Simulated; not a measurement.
**Free carriers and the phonons of HfS2 (P-3m1)**

Aim: how far do free carriers move the optical modes of HfS2 (P-3m1)?

Main program and level: unnamed code; DFT PBE+D3(BJ), scalar-relativistic, plane waves, PAW; PAW set soft_1.

Report form: the programs' logs are mostly left out.

**1. Set-up**

It takes space group P-3m1 (No. 164, trigonal). The conventional cell has a = 3.640 Å, b = 3.640 Å, c = 6.056 Å, α = 90.00°, β = 90.00°, γ = 120.00°. Nearest to S lie 3 Hf at 2.54 Å. Hf has 6 S at 2.54 Å nearest. Farther neighbours and most contacts between anions are not listed.

**2. Bringing the structure to rest**

The cell and atoms are relaxed, since residual forces and stress would shift the frequencies.

input.yaml reads:

```yaml
crystal:
  lattice:
    - [3.63966418, 0.0, 0.0]
    - [-1.81983209, 3.1520416411, 0.0]
    - [0.0, 0.0, 6.05556247]
  atoms:
    - { symbol: S, position: [0.66666667, 0.33333333, 0.76395205] }
    - { symbol: S, position: [0.33333333, 0.66666667, 0.23604795] }
    - { symbol: Hf, position: [0.0, 0.0, 0.0] }
kpoints:
  mp_grid: { grid: [9, 9, 6] }
hamiltonian:
  xc: pbe
  dispersion: d3bj
  pseudopotentials: { kind: paw, paw: { folder: soft_1 } }
scf:
  occupations: { method: gaussian, width: 0.02 }
output:
  forces: true
  stress: true
  eigenvalues: true
  write_density: true
  write_potential: true
  elf: true
  volumetric_format: npy
relax:
  adjacent_minimum: "off"
  f_tol: 0.005
  max_steps: 80
  cell: { stress_tol: 0.05 }
```

Command:

```sh
$ dft run input.yaml --threads 4 --pin off --max-ram 16384MiB --backend cpu --events-out ev --progress --plain --runs-dir out
```

Run time: 16 s. Hardware: 4 threads of Arm Neoverse V1, shared host; peak memory 0.44 GiB.

Step by step:

| step | energy less that of the first step (eV) | largest force component (eV/Å) | pressure (GPa) | volume (Å³) |
| --- | --- | --- | --- | --- |
| 1 | 0.0000 | 0.2308 | -0.51 | 69.47 |
| 2 | 0.0080 | 0.4973 | -0.52 | 63.67 |
| 3 | -0.0209 | 0.0385 | -0.48 | 67.25 |
| 4 | -0.0287 | 0.0230 | -0.04 | 65.15 |
| 5 | -0.0290 | 0.0045 | -0.08 | 65.08 |
| 6 | -0.0290 | 0.0236 | 0.16 | 64.93 |
| 7 | -0.0291 | 0.0005 | -0.01 | 65.01 |
| 8* | -0.0283 | 0.0010 | -0.02 | 65.01 |

Relaxation steps marked * repeat the geometry before them on a plane-wave basis chosen anew for their cell, so energy and pressure can jump there. Relaxation steps 2, 6 were tried and not accepted.

The run keeps the 12 symmetry operations that it works with, so distortions that break them were not tested.

| conventional cell, symmetrised | before | after | change |
| --- | --- | --- | --- |
| a (Å) | 3.640 | 3.606 | -0.9 % |
| b (Å) | 3.640 | 3.606 | -0.9 % |
| c (Å) | 6.056 | 5.771 | -4.7 % |
| volume (Å³/atom) | 23.16 | 21.67 | -6.4 % |

The atoms that moved most (Å, as changes of fractional coordinates times the final cell):

| atom | dx | dy | dz | length |
| --- | --- | --- | --- | --- |
| S2 | 0.000 | 0.000 | 0.094 | 0.094 |
| S1 | 0.000 | 0.000 | -0.094 | 0.094 |

The relaxed structure:

```
S Hf
1.0
     3.60646    0.00000    0.00000
    -1.80323    3.12328    0.00000
     0.00000    0.00000    5.77117
S Hf
2 1
Cartesian
  1.8032 1.0411 4.3150
  0.0000 2.0822 1.4562
  0.0000 0.0000 0.0000
```

Numbers from this step:

* pressure: -0.01778 GPa
* gap on the k-mesh: 0.8865 eV
* volume per atom: 21.67 Å³

ELF in the ac plane at fractional y = 0.333, with atoms of S within 0.2 Å of it. It is the smooth field of the valence electrons, not physical close to the nuclei.

Values, 22 rows by 14 columns, each cell a mean:
```
0.11 0.12 0.14 0.13 0.10 0.14 0.32 0.52 0.64 0.66 0.65 0.58 0.40 0.21
0.17 0.10 0.09 0.09 0.12 0.28 0.56 0.71 0.76 0.76 0.76 0.74 0.63 0.40
0.31 0.13 0.07 0.09 0.21 0.50 0.74 0.81 0.78 0.73 0.76 0.80 0.78 0.63
0.53 0.24 0.10 0.16 0.41 0.71 0.83 0.79 0.54 0.33 0.42 0.72 0.83 0.79
0.64 0.32 0.14 0.22 0.52 0.78 0.84 0.70 0.24 0.03 0.09 0.55 0.82 0.83
0.66 0.34 0.13 0.23 0.54 0.79 0.85 0.69 0.20 0.01 0.06 0.52 0.82 0.84
0.61 0.28 0.10 0.18 0.49 0.76 0.86 0.81 0.56 0.35 0.44 0.74 0.86 0.83
0.50 0.19 0.06 0.11 0.37 0.68 0.84 0.88 0.86 0.82 0.84 0.88 0.86 0.78
0.30 0.09 0.03 0.06 0.20 0.51 0.76 0.86 0.90 0.91 0.91 0.88 0.81 0.65
0.09 0.03 0.02 0.03 0.06 0.20 0.47 0.69 0.80 0.84 0.83 0.75 0.57 0.31
0.04 0.04 0.06 0.05 0.04 0.05 0.13 0.29 0.46 0.54 0.51 0.36 0.18 0.07
0.09 0.18 0.24 0.21 0.13 0.06 0.04 0.06 0.11 0.15 0.13 0.08 0.04 0.04
0.32 0.48 0.56 0.52 0.39 0.21 0.08 0.03 0.02 0.02 0.02 0.02 0.05 0.12
0.58 0.70 0.75 0.72 0.63 0.43 0.19 0.07 0.02 0.01 0.01 0.04 0.12 0.31
0.69 0.78 0.81 0.80 0.73 0.56 0.30 0.12 0.04 0.02 0.02 0.07 0.21 0.45
0.74 0.81 0.84 0.83 0.77 0.62 0.38 0.17 0.05 0.03 0.03 0.10 0.28 0.53
0.73 0.80 0.83 0.81 0.76 0.63 0.40 0.20 0.07 0.04 0.04 0.12 0.31 0.55
0.65 0.71 0.73 0.72 0.67 0.56 0.37 0.19 0.08 0.05 0.06 0.12 0.28 0.48
0.44 0.49 0.50 0.50 0.47 0.40 0.27 0.16 0.09 0.06 0.07 0.11 0.21 0.34
0.22 0.25 0.27 0.26 0.23 0.19 0.15 0.12 0.11 0.10 0.10 0.11 0.13 0.17
0.13 0.18 0.21 0.19 0.14 0.11 0.11 0.14 0.19 0.21 0.20 0.16 0.12 0.11
0.11 0.16 0.19 0.17 0.12 0.09 0.15 0.26 0.37 0.42 0.40 0.30 0.18 0.11
```
Columns run along a (3.6 Å), rows up along c (5.8 Å). Atoms in or near the plane, at fractional coordinates: S at (0.67, 0.75).

Electrostatic potential energy in the ac plane at fractional y = 0.333, with atoms of S within 0.2 Å of it. With pseudopotentials it is smooth inside the atoms' cores, unlike the true potential.

Values in eV, 22 rows by 14 columns, each cell a mean:
```
  3  -1  -2  -1   2   5   8   9  10   9  10   9   9   6
  5   2   1   2   4   6   8   7   4   2   3   6   7   7
  7   6   5   5   7   7   6  -1 -11 -17 -15  -5   4   7
  9   9   9   9   9   8   0 -17 -30 -30 -30 -24  -6   5
 10  11  11  11  10   7  -6 -26 -30 -24 -27 -29 -14   3
 11  12  12  12  11   7  -7 -27 -29 -21 -25 -30 -16   3
 12  13  13  13  12   9  -1 -20 -30 -30 -30 -26  -8   6
 13  14  14  14  13  11   6  -5 -19 -24 -22 -11   3  10
 14  14  14  14  14  13  11   7   1  -3  -1   4   9  12
 14  14  14  14  14  14  13  12  10  10  10  11  13  14
 14  14  14  14  14  14  14  14  13  13  13  14  14  14
 14  14  14  14  14  14  14  14  14  14  14  14  14  14
 14  13  13  13  13  14  14  14  14  14  14  14  14  14
 13  12  11  11  12  13  14  14  14  14  14  14  14  14
 11  10   9   9  11  12  13  14  14  14  14  14  14  13
 10   8   7   7   9  11  13  13  14  14  14  14  13  12
  9   7   6   6   8  10  12  13  13  14  14  13  12  11
  8   7   6   6   8  10  11  12  13  13  13  13  12  11
  7   6   5   5   7   9  11  12  12  13  13  12  11  10
  5   3   2   3   4   7   9  11  12  12  12  11  10   8
  3   0  -1   0   2   5   8  10  11  12  12  11   9   7
  2  -2  -4  -2   1   5   8  10  11  11  11  10   9   6
```
Columns run along a (3.6 Å; values clipped at the 3rd and 97th percentile), rows up along c (5.8 Å). Atoms in or near the plane, at fractional coordinates: S at (0.67, 0.75).

Valence density in the ac plane at fractional y = 0.333, with atoms of S within 0.2 Å of it. It is the smooth field of the valence electrons, not physical close to the nuclei.

Values in e/Å³, 22 rows by 14 columns, each cell a mean:
```
0.3 0.3 0.4 0.3 0.3 0.2 0.2 0.3 0.3 0.3 0.3 0.3 0.3 0.2
0.3 0.2 0.3 0.2 0.2 0.3 0.4 0.5 0.6 0.6 0.6 0.5 0.4 0.3
0.3 0.2 0.2 0.2 0.2 0.3 0.5 0.7 0.9 1.0 1.0 0.8 0.6 0.4
0.3 0.2 0.1 0.2 0.2 0.4 0.7 1.0 1.1 1.0 1.0 1.1 0.9 0.5
0.3 0.2 0.1 0.1 0.2 0.4 0.8 1.1 0.8 0.4 0.6 1.1 1.0 0.6
0.3 0.1 0.1 0.1 0.2 0.4 0.8 1.1 0.8 0.3 0.5 1.0 1.0 0.6
0.2 0.1 0.1 0.1 0.2 0.3 0.7 1.0 1.0 0.9 1.0 1.1 0.8 0.5
0.1 0.1 0.0 0.1 0.1 0.2 0.4 0.7 1.0 1.1 1.0 0.9 0.6 0.3
0.1 0.0 0.0 0.0 0.1 0.1 0.3 0.4 0.6 0.7 0.7 0.5 0.3 0.2
0.0 0.0 0.0 0.0 0.0 0.1 0.1 0.2 0.3 0.3 0.3 0.2 0.1 0.1
0.0 0.0 0.0 0.0 0.0 0.0 0.1 0.1 0.1 0.1 0.1 0.1 0.1 0.1
0.0 0.1 0.1 0.1 0.1 0.0 0.0 0.0 0.0 0.1 0.1 0.0 0.0 0.0
0.1 0.1 0.1 0.1 0.1 0.1 0.0 0.0 0.0 0.0 0.0 0.0 0.0 0.1
0.1 0.2 0.2 0.2 0.2 0.1 0.1 0.0 0.0 0.0 0.0 0.0 0.1 0.1
0.2 0.3 0.3 0.3 0.3 0.2 0.1 0.1 0.0 0.0 0.0 0.0 0.1 0.1
0.3 0.4 0.5 0.4 0.3 0.2 0.1 0.1 0.0 0.0 0.0 0.1 0.1 0.2
0.3 0.5 0.5 0.5 0.4 0.3 0.2 0.1 0.1 0.0 0.0 0.1 0.1 0.2
0.3 0.4 0.5 0.5 0.4 0.3 0.2 0.1 0.1 0.1 0.1 0.1 0.1 0.2
0.3 0.4 0.5 0.4 0.4 0.2 0.1 0.1 0.1 0.1 0.1 0.1 0.1 0.2
0.3 0.4 0.5 0.4 0.3 0.2 0.1 0.1 0.1 0.1 0.1 0.1 0.1 0.2
0.3 0.4 0.5 0.4 0.3 0.2 0.1 0.1 0.1 0.1 0.1 0.1 0.1 0.2
0.3 0.4 0.5 0.4 0.3 0.2 0.2 0.2 0.2 0.2 0.2 0.2 0.2 0.2
```
Columns run along a (3.6 Å), rows up along c (5.8 Å). Atoms in or near the plane, at fractional coordinates: S at (0.67, 0.75).

In this step the volume went from 23.16 to 21.67 Å³/atom.

**3. Tight relaxation**

Phonons need small forces and stress, so the relaxation is finished with tight tolerances on 9×9×6 k points.

input.yaml, the sections that differ from step 2:

```yaml
crystal:
  lattice:
    - [3.6064567072, 0.0, 0.0]
    - [-1.8032283536, 3.1232831261, 0.0]
    - [0.0, 0.0, 5.7711749051]
  atoms:
    - { symbol: S, position: [0.6666666667, 0.3333333333, 0.7476813128] }
    - { symbol: S, position: [0.3333333333, 0.6666666667, 0.2523186872] }
    - { symbol: Hf, position: [0.0, 0.0, 0.0] }
scf:
  occupations: { method: fixed }
output:
  forces: true
  stress: true
  eigenvalues: true
relax:
  adjacent_minimum: "off"
  f_tol: 0.001
  max_steps: 60
  cell: { stress_tol: 0.01 }
# kpoints, hamiltonian: as in step 2
```

Run time: 6.2 s. Hardware: 4 threads; peak memory 0.42 GiB.

Little changed from the start: no atom moved by 0.005 Å and no cell edge by 0.1 %.

This step gave:

* pressure: 0.005566 GPa
* gap on the k-mesh: 0.8824 eV
* volume per atom: 21.65 Å³

The largest force component left is 0.69 meV/Å and the pressure is 0.006 GPa, within the tolerances set. The cell now holds 21.65 Å³/atom.

**4. A member of the series: no carriers**

The cell of the neutral crystal is kept with no carriers. The bands are sampled on 26×26×12 points with Fermi-Dirac filling of 0.03 eV.

input.yaml, the sections that differ from step 3:

```yaml
crystal:
  lattice:
    - [3.6060425557, 0.0, 0.0]
    - [-1.8030212779, 3.1229244604, 0.0]
    - [0.0, 0.0, 5.7679269641]
  atoms:
    - { symbol: S, position: [0.6666666667, 0.3333333333, 0.7475242416] }
    - { symbol: S, position: [0.3333333333, 0.6666666667, 0.2524757584] }
    - { symbol: Hf, position: [0.0, 0.0, 0.0] }
kpoints:
  mp_grid: { grid: [26, 26, 12] }
scf:
  occupations: { method: fermi_dirac, width: 0.03 }
relax:
  adjacent_minimum: "off"
  f_tol: 0.001
  max_steps: 60
# hamiltonian, output: as in step 3
```

Run time: 54 s. Hardware: 4 threads; peak memory 1.1 GiB; 3.5 min of CPU time.

Hardly anything moved in the relaxation; the energy changed by under 0.2 meV an atom.

The largest force component left is 0.0016 meV/Å.

**5. Zone-centre modes of the member: no carriers**

Phonons follow from the second derivative of the energy, found here by linear response.

The zone-centre modes follow for no carriers.

input.yaml, the sections that differ from step 4:

```yaml
crystal:
  lattice:
    - [3.6060425557, 0.0, 0.0]
    - [-1.8030212779, 3.1229244604, 0.0]
    - [0.0, 0.0, 5.7679269641]
  atoms:
    - { symbol: S, position: [0.6666666667, 0.3333333333, 0.7474983034] }
    - { symbol: S, position: [0.3333333333, 0.6666666667, 0.2525016966] }
    - { symbol: Hf, position: [0.0, 0.0, 0.0] }
output:
  eigenvalues: true
phonons:
  method: dfpt
# kpoints, hamiltonian, scf: as in step 4
# relax: removed
```

The job ended after 7.1 min (4 threads; peak memory 7.8 GiB; 27 min of CPU time).

Numbers from this step:

```
sum-rule residual before enforcement                    : 6.16e-5 eV/Å²
point group                                             : -3m
highest optical mode at the zone centre (no LO-TO term) : 331.0 cm⁻¹
lowest optical zone-centre mode                         : 151.3 cm⁻¹
```

Without the LO-TO term. Patterns of degenerate modes are one choice out of their space. Modes at Γ, with each element's share of the kinetic energy:

| mode | frequency (cm⁻¹) | symmetry | S % | Hf % |
| --- | --- | --- | --- | --- |
| 1 | 0.0 | acoustic | 26 | 74 |
| 2 | 0.0 | acoustic | 26 | 74 |
| 3 | 0.0 | acoustic | 26 | 74 |
| 4 | 151.3 | Eu | 74 | 26 |
| 5 | 151.3 | Eu | 74 | 26 |
| 6 | 257.2 | Eg | 100 | 0 |
| 7 | 257.2 | Eg | 100 | 0 |
| 8 | 304.4 | A2u | 74 | 26 |
| 9 | 331.0 | A1g | 100 | 0 |

Displacements in mode 5 (151.3 cm⁻¹), the largest set to 1:
```
S1   1.00 -0.11  0.00
S2   1.00 -0.11  0.00
Hf3 -0.36  0.04  0.00
```

Displacements in mode 9 (331.0 cm⁻¹), the largest set to 1:
```
S1   0.00  0.00  1.00
S2   0.00  0.00 -1.00
Hf3  0.00  0.00  0.00
```

Without the LO-TO term the lowest optical mode is real, 151 cm⁻¹, and the highest lies at 331.0 cm⁻¹.

**6. Relaxation of a member: 15 × 10²⁰ holes per cm³**

The cell of the neutral crystal is kept with 15 × 10²⁰ holes per cm³, balanced by a uniform background. The bands are sampled on 26×26×12 points with Fermi-Dirac filling of 0.03 eV.

input.yaml, the sections that differ from step 5:

```yaml
crystal:
  lattice:
    - [3.6060425557, 0.0, 0.0]
    - [-1.8030212779, 3.1229244604, 0.0]
    - [0.0, 0.0, 5.7679269641]
  atoms:
    - { symbol: S, position: [0.6666666667, 0.3333333333, 0.7475242416] }
    - { symbol: S, position: [0.3333333333, 0.6666666667, 0.2524757584] }
    - { symbol: Hf, position: [0.0, 0.0, 0.0] }
total_charge: 0.097432
output:
  forces: true
  stress: true
  eigenvalues: true
relax:
  adjacent_minimum: "off"
  f_tol: 0.001
  max_steps: 60
# kpoints, hamiltonian, scf: as in step 5
# phonons: removed
```

Wall time 58 s (4 threads); peak memory 1.1 GiB.

Hardly anything moved in the relaxation; the energy changed by under 0.2 meV an atom.

The largest force component left is 0.17 meV/Å.

**7. Modes of this member: 15 × 10²⁰ holes per cm³**

The zone-centre modes follow for 15 × 10²⁰ holes per cm³.

input.yaml, the sections that differ from step 6:

```yaml
crystal:
  lattice:
    - [3.6060425557, 0.0, 0.0]
    - [-1.8030212779, 3.1229244604, 0.0]
    - [0.0, 0.0, 5.7679269641]
  atoms:
    - { symbol: S, position: [0.6666666667, 0.3333333333, 0.7469847202] }
    - { symbol: S, position: [0.3333333333, 0.6666666667, 0.2530152798] }
    - { symbol: Hf, position: [0.0, 0.0, 0.0] }
output:
  eigenvalues: true
phonons:
  method: dfpt
# total_charge, kpoints, hamiltonian, scf: as in step 6
# relax: removed
```

Wall time 6.8 min (4 threads); peak memory 7.9 GiB; 26 min of CPU time.

Numbers from this step:

| Property | Result |
| --- | --- |
| sum-rule residual before enforcement | 3.14e-5 eV/Å² |
| highest optical mode at the zone centre (no LO-TO term) | 327.1 cm⁻¹ |
| lowest optical zone-centre mode | 159.9 cm⁻¹ |

Without the LO-TO term. Patterns of degenerate modes are one choice out of their space. Modes at Γ, with each element's share of the kinetic energy:

| mode | frequency (cm⁻¹) | symmetry | S % | Hf % |
| --- | --- | --- | --- | --- |
| 1 | 0.0 | acoustic | 26 | 74 |
| 2 | 0.0 | acoustic | 26 | 74 |
| 3 | 0.0 | acoustic | 26 | 74 |
| 4 | 159.9 | Eu | 74 | 26 |
| 5 | 159.9 | Eu | 74 | 26 |
| 6 | 252.1 | Eg | 100 | 0 |
| 7 | 252.1 | Eg | 100 | 0 |
| 8 | 303.9 | A2u | 74 | 26 |
| 9 | 327.1 | A1g | 100 | 0 |

Without the LO-TO term the lowest optical mode is real, 160 cm⁻¹, and the highest lies at 327.1 cm⁻¹.

For the lowest optical zone-centre mode, step 5 gave 151 cm⁻¹; this run, with carriers -15 × 10²⁰ cm⁻³, gives 160 cm⁻¹ (+6 %).

**8. A check on a coarser mesh: 2 × 10²⁰ holes per cm³**

To see what the mesh is worth, the run for 2 × 10²⁰ holes per cm³ is repeated on 21×21×10 points.

input.yaml, the sections that differ from step 7:

```yaml
crystal:
  lattice:
    - [3.6060425557, 0.0, 0.0]
    - [-1.8030212779, 3.1229244604, 0.0]
    - [0.0, 0.0, 5.7679269641]
  atoms:
    - { symbol: S, position: [0.6666666667, 0.3333333333, 0.7474081003] }
    - { symbol: S, position: [0.3333333333, 0.6666666667, 0.2525918997] }
    - { symbol: Hf, position: [0.0, 0.0, 0.0] }
total_charge: 0.012991
kpoints:
  mp_grid: { grid: [21, 21, 10] }
# hamiltonian, scf, output, phonons: as in step 7
```

It took 4.1 min on 4 threads; peak memory 4.5 GiB.

Numbers from this step:

| Quantity | Value |
| --- | --- |
| sum-rule residual before enforcement | 6.11e-5 eV/Å² |
| highest optical mode at the zone centre (no LO-TO term) | 330.7 cm⁻¹ |
| lowest optical zone-centre mode | 152.1 cm⁻¹ |

The highest mode comes at 330.7 cm⁻¹, against 330.7 cm⁻¹ on 26×26×12 points.

**9. A check on a coarser mesh: 10 × 10²⁰ holes per cm³**

To see what the mesh is worth, the run for 10 × 10²⁰ holes per cm³ is repeated on 21×21×10 points.

input.yaml, the sections that differ from step 8:

```yaml
crystal:
  lattice:
    - [3.6060425557, 0.0, 0.0]
    - [-1.8030212779, 3.1229244604, 0.0]
    - [0.0, 0.0, 5.7679269641]
  atoms:
    - { symbol: S, position: [0.6666666667, 0.3333333333, 0.7471500435] }
    - { symbol: S, position: [0.3333333333, 0.6666666667, 0.2528499565] }
    - { symbol: Hf, position: [0.0, 0.0, 0.0] }
total_charge: 0.064955
# kpoints, hamiltonian, scf, output, phonons: as in step 8
```

It took 4 min on 4 threads; peak memory 4.5 GiB; 15 min of CPU time.

This step gave:

| Quantity | Value |
| --- | --- |
| sum-rule residual before enforcement | 4.62e-5 eV/Å² |
| highest optical mode at the zone centre (no LO-TO term) | 328.9 cm⁻¹ |
| lowest optical zone-centre mode | 156.2 cm⁻¹ |

The highest mode comes at 328.9 cm⁻¹, against 328.9 cm⁻¹ on 26×26×12 points.

**10. All members side by side**

The members are set side by side, also those not shown above.

Electrons count positive and holes negative; without the LO-TO term; modes are tracked from the neutral crystal by their patterns, and those within 0.3 cm⁻¹ of each other stand once; the cell of the neutral crystal is kept and the atoms are relaxed where symmetry leaves them free; all runs use 26×26×12 k points and Fermi-Dirac smearing of 0.03 eV. Optical modes along the series:

| carriers (10²⁰ cm⁻³) | mode 4 Eu (cm⁻¹) | mode 6 Eg (cm⁻¹) | mode 8 A2u (cm⁻¹) | mode 9 A1g (cm⁻¹) |
| --- | --- | --- | --- | --- |
| -15 | 159.9 | 252.1 | 303.9 | 327.1 |
| -10 | 156.3 | 253.4 | 305.6 | 328.9 |
| -6 | 153.8 | 254.6 | 306 | 329.9 |
| -4 | 152.9 | 255.4 | 305.6 | 330.3 |
| -2 | 152.1 | 256.3 | 305.1 | 330.7 |
| -1 | 151.7 | 256.7 | 304.8 | 330.8 |
| 0 | 151.3 | 257.2 | 304.4 | 331 |

**11. What came out**

```
members                          : 7
mode that changes most, in cm⁻¹  : mode 4 Eu
its frequency without carriers   : 151.28 cm⁻¹
its frequency at -15 × 10²⁰ cm⁻³ : 159.89 cm⁻¹
```

What this shows: At 15 × 10²⁰ holes per cm³ the largest change in cm⁻¹ is that of mode 4 Eu, +8.61 cm⁻¹ from 151.28 cm⁻¹. At 2 and 10 × 10²⁰ cm⁻³ the coarser mesh moves the optical modes by up to 0.20 cm⁻¹, a measure of the error left by the mesh there. The response is adiabatic: the carriers follow the ions at once. Where they cannot, as for a zone-centre mode faster than their scattering, measured shifts differ, and line shapes are not given here. The background stands for dopants without their size, scattering or local bonds, and the cell is that of the neutral crystal, although carriers also change the volume at rest, which would shift the modes as well. In a polar crystal the carriers also screen the field of the longitudinal modes, often the largest effect; only modes without that field are treated here. These are harmonic frequencies of a static lattice, with warm electrons: anharmonic shifts, linewidths and thermal expansion are left out. Spin-orbit coupling is left out, which can matter for the heavy elements here. In the phonons the program holds the C6 weights of the dispersion term fixed, leaving out their change with coordination. Only the zone centre was solved, so an instability at another wavevector cannot show here.

[Logs are printed without paths, hosts, clocks, repeated set-up lines and the standing remarks that a program may print on its own settings, such as how far it seeks lower states.]

[Hosts, paths, dates, database ids (printed as entryN), source tags and the programs' standing remarks are cut or masked in the printed files.]
